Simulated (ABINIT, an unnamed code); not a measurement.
# TlCl (Fm-3m): changed settings of a GW run in ABINIT

Aim: change inputs of a GW run on TlCl (Fm-3m) and see what moves.

Program: ABINIT 10.8.3. Level of theory: LDA and many-body steps on it, plane waves. Results are calculated unless marked as measured.

This is a report of a sequence of runs, with most program output left out.

### 1. Starting point

It takes space group Fm-3m (No. 225, cubic). The conventional cell has a = 6.439 Å, b = 6.439 Å, c = 6.439 Å, α = 90.00°, β = 90.00°, γ = 90.00°. Nearest to Tl lie 6 Cl at 3.22 Å. Nearest to Cl lie 6 Tl at 3.22 Å. Farther neighbours and most contacts between anions are not listed.

The cell and positions are those that the Materials Project relaxed with its own functionals (PBE, PBE+U or r2SCAN), kept fixed. This is not the form that TlCl usually takes at ambient conditions. Spin-orbit coupling is left out unless a step names it.

### 2. Screening, 4×4×4 mesh, 91 bands, screening to 141.5 eV

This step: ABINIT 10.8.3; RPA screening on LDA, plane waves, norm-conserving pseudopotentials.

The RPA dielectric matrix is built and inverted for each q.

Input file run.abi:

```
acell 3*1.0 Angstrom
rprim 
  0.000000000000 3.219550764400 3.219550764400
  3.219550764400 0.000000000000 3.219550764400
  3.219550764400 3.219550764400 0.000000000000
ntypat 2
znucl 81 17
natom 2
typat 1 2
xred 
  0.000000000000 0.000000000000 0.000000000000
  0.500000000000 0.500000000000 0.500000000000
pp_dirpath "pseudos"
pseudos "Tl.upf, Cl.upf"
ecut 27
ngkpt 4 4 4
nshiftk 1
shiftk 0 0 0
kptopt 1
chksymbreak 0
istwfk *1
occopt 1
irdwfk 1
optdriver 3
nband 91
ecuteps 5.2
inclvkb 2
awtr 1
symchi 1
indata_prefix "in"
outdata_prefix "out"
tmpdata_prefix "tmp"
```

Started as:

```bash
$ OMP_NUM_THREADS=1 mpirun -n 4 abinit run.abi > log
```

Run time: 57 s. Hardware: 4 MPI ranks of Arm Neoverse N1, shared host; peak memory 0.8 GiB; 3.8 min of CPU time.

Numbers from this step:

```
ε∞ with local fields, on this mesh, along the program's q direction : 4.516
the same without local fields                                       : 5.542
plasma frequency                                                    : 20.33 eV
plane waves in the screening matrix                                 : 259
```

Local fields lower ε∞ by 19 %.

### 3. Base

The self-energy is evaluated for the states that the input lists, and the levels follow from it, in one-shot runs by the linearised quasiparticle equation.

This step: G0W0 on LDA, plane waves, norm-conserving pseudopotentials.

run.abi: that of step 2 with these lines changed.

```diff
@@ -23,8 +23,17 @@
 irdwfk 1
-optdriver 3
+optdriver 4
 nband 91
+gwcalctyp 0
+ecutsigx 27
+symsigma 1
+nkptgw 2
+kptgw 
+  0.5000000000 0.0000000000 0.0000000000
+  0.0000000000 0.0000000000 0.0000000000
+bdgw 
+  8 13
+  8 13
 ecuteps 5.2
-inclvkb 2
-awtr 1
-symchi 1
+irdscr 1
+ppmodel 1
 indata_prefix "in"
```

Run time: 23 s. Hardware: 4 MPI ranks; peak memory 0.85 GiB; 90 s of CPU time.

Numbers from this step:

| Item | Value |
| --- | --- |
| G0W0 gap on the points computed | 3.798 eV |
| starting gap on the mesh | 2.175 eV |
| k of the valence top | 0.5, 0, 0 |
| k of the conduction bottom | 0.5, 0, 0 |
| Z at the valence top | 0.789 |
| Z at the conduction bottom | 0.831 |
| least direct G0W0 gap on the computed points | 3.798 eV |

The gap on the mesh goes from 2.18 eV to 3.80 eV, a correction of +1.62 eV.

### 4. Exchange cutoff

run.abi: that of step 3 with these lines changed.

```diff
@@ -26,3 +26,3 @@
 gwcalctyp 0
-ecutsigx 27
+ecutsigx 4
 symsigma 1
```

It took 12 s on 4 MPI ranks; peak memory 0.65 GiB; 47 s of CPU time.

Numbers from this step:

```yaml
g0w0_gap_on_the_points_computed: 3.539 eV
starting_gap_on_the_mesh: 2.175 eV
k_of_the_valence_top: 0.5, 0, 0
k_of_the_conduction_bottom: 0.5, 0, 0
z_at_the_valence_top: 0.791
z_at_the_conduction_bottom: 0.831
least_direct_g0w0_gap_on_the_computed_points: 3.539 eV
```

### 5. Screening cutoff above the file's

run.abi: that of step 4 with these lines changed.

```diff
@@ -26,3 +26,3 @@
 gwcalctyp 0
-ecutsigx 4
+ecutsigx 27
 symsigma 1
@@ -35,3 +35,3 @@
   8 13
-ecuteps 5.2
+ecuteps 20.8
 irdscr 1
```

Run time: 22 s. Hardware: 4 MPI ranks; peak memory 0.85 GiB; 88 s of CPU time.

The run ended normally, though the input holds a fault or crude settings.

The fault put into this input: screening cutoff above the file's. It printed a gap of 3.80 eV, the value of the sound run: the program fell back on what its files hold, so an unchanged gap is no proof of convergence.

### 6. The runs together

Times are wall times on 4 MPI ranks of Arm Neoverse N1, shared host, good to a factor of about two. A run's time includes the screening step that it read.

```csv
run,mesh,bands,screening cutoff (eV),DFT gap (eV),gap on the mesh (eV),direct (eV),ε∞ used,time
base,4×4×4,91,141.5,2.175,3.798,3.798,4.52,80 s
exchange cutoff,4×4×4,91,141.5,2.175,3.539,3.539,4.52,69 s
```

### 7. Outcome

```yaml
base: 3.798 eV
exchange_cutoff: 3.539 eV
known_limits: not at the basis limit; exchange with frozen shells missing; no spin-orbit coupling
```

Exchange cutoff: −0.259 eV against base (keys changed: ecutsigx). Bands and cutoff are finite, so the gap is not at the basis limit. The miss can reach some tenths of an eV and take either sign; the mesh is an error of its own. In the G0W0 runs levels were corrected at 2 k points alone, so a gap called «on the mesh» is the least over those, and an edge elsewhere would be missed. Where an edge is built on 6p states of lead, bismuth or thallium, scalar-relativistic gaps usually stand too wide, by a few tenths to over one eV. The norm-conserving file of at least one element keeps a d shell over frozen s and p shells of the same row. Exchange with those shells is missing from the self-energy, an error of 0.3 to 0.9 eV in cases checked, whose sign depends on which edge lies on those atoms. The many-body steps are scalar-relativistic: spin-orbit coupling is not in them.

[Paths, hosts, dates, memory and timing lines, banners, echoed tables and standing remarks are left out of the program output.]

[Logs are printed without paths, hosts, clocks, repeated set-up lines and the standing remarks that a program may print on its own settings, such as how far it seeks lower states.]

[Runs of the session that timed out or met a known fault of the program may be left out.]

[Hosts, paths, dates, database ids (printed as entryN), source tags and the programs' standing remarks are cut or masked in the printed files.]

[G0W0 gaps are taken among the corrected bands and points alone; a level outside them can change the order at an edge.]

[Where the unnamed code stands beside ABINIT at settings called matched, ABINIT's density can come from a denser mesh and the files from another edition; pairs whose starting gaps differed by over 0.03 eV were left out, so agreement reads better than it is.]
